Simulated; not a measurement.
Related calculations, starting from SiO2 (Stishovite).

```cif
data_structure
_symmetry_space_group_name_H-M 'P 1'
_symmetry_Int_Tables_number 1
_cell_length_a 4.1773
_cell_length_b 4.1773
_cell_length_c 2.6652
_cell_angle_alpha 90.000
_cell_angle_beta 90.000
_cell_angle_gamma 90.000
_cell_volume 46.51
loop_
_atom_site_label
_atom_site_type_symbol
_atom_site_fract_x
_atom_site_fract_y
_atom_site_fract_z
_atom_site_occupancy
Si1 Si 0.00000 0.00000 0.00000 1
Si2 Si 0.50000 0.50000 0.50000 1
O3 O 0.30590 0.30590 0.00000 1
O4 O 0.19410 0.80590 0.50000 1
O5 O 0.69410 0.69410 0.00000 1
O6 O 0.80590 0.19410 0.50000 1
```

The cell and positions come from the Crystallography Open Database and are kept as given unless a step says otherwise.

Gaps on one mesh (4×4×6 mesh, 194 empty bands, screening to 150 eV, PAW set soft_1 files) as the start is changed. Program: an electronic-structure code.

```tsv
run	exact-exchange fraction	start gap (eV)	G0W0 gap (eV)
PBE	0	5.643	8.506
PBE with 20 % exact exchange	0.2	7.939	9.331
PBE with 35 % exact exchange	0.35	9.705	9.877
PBE with 40 % exact exchange	0.4	10.300	10.046
PBE with 50 % exact exchange	0.5	11.501	10.369
```

Fit the last column against the exact-exchange fraction by a straight line and predict the withheld run, PBE with 10 % exact exchange (exact-exchange fraction = 0.1). How good is the prediction?

Least squares: the means are x = 0.29 and y = 9.626 eV; Σ(x − x̄)(y − ȳ) = 0.5686 and Σ(x − x̄)² = 0.152, so the slope is 3.741.

G0W0: 8.541 +3.7407 x eV, with an r.m.s. residual of 0.033 eV. It predicts 8.915 eV; the run gave 8.934 eV, a miss of +0.019 eV, 1 % of the range of the series. The prediction is good.

The start's gap rises by 11.71 eV per unit and the G0W0 gap by 3.74 eV, 32 % of it: G0W0 removes part of the dependence on its start, not all.

Limits: not at the basis limit; coarse k mesh.

Wall times in the study that this comes from, which may hold more runs than are used here (G0W0, SiO2, 6 atoms, k-mesh 4×4×6, cutoff 420 eV, 194 empty bands, screening cutoff 150 eV, contour deformation), all on 1 × NVIDIA H100 80GB HBM3 (shared by up to 6 runs) with 3 threads of AMD EPYC 7R13 (Zen 3), shared host:

| level | runs | wall time |
| --- | --- | --- |
| PBE | 1 | 25 s |
| PBEh | 5 | 50 to 76 s each |

[Paths, hosts, dates, memory and timing lines, banners, echoed tables and standing remarks are left out of the program output.]

[Logs are printed without paths, hosts, clocks, repeated set-up lines and the standing remarks that a program may print on its own settings, such as how far it seeks lower states.]

[Runs of the session that timed out or met a known fault of the program may be left out.]

[Cells called generated may have been cut or substituted from an entry of the Crystallography Open Database or the Materials Project.]

[Hosts, paths, dates, database ids (printed as entryN), source tags and the programs' standing remarks are cut or masked in the printed files.]
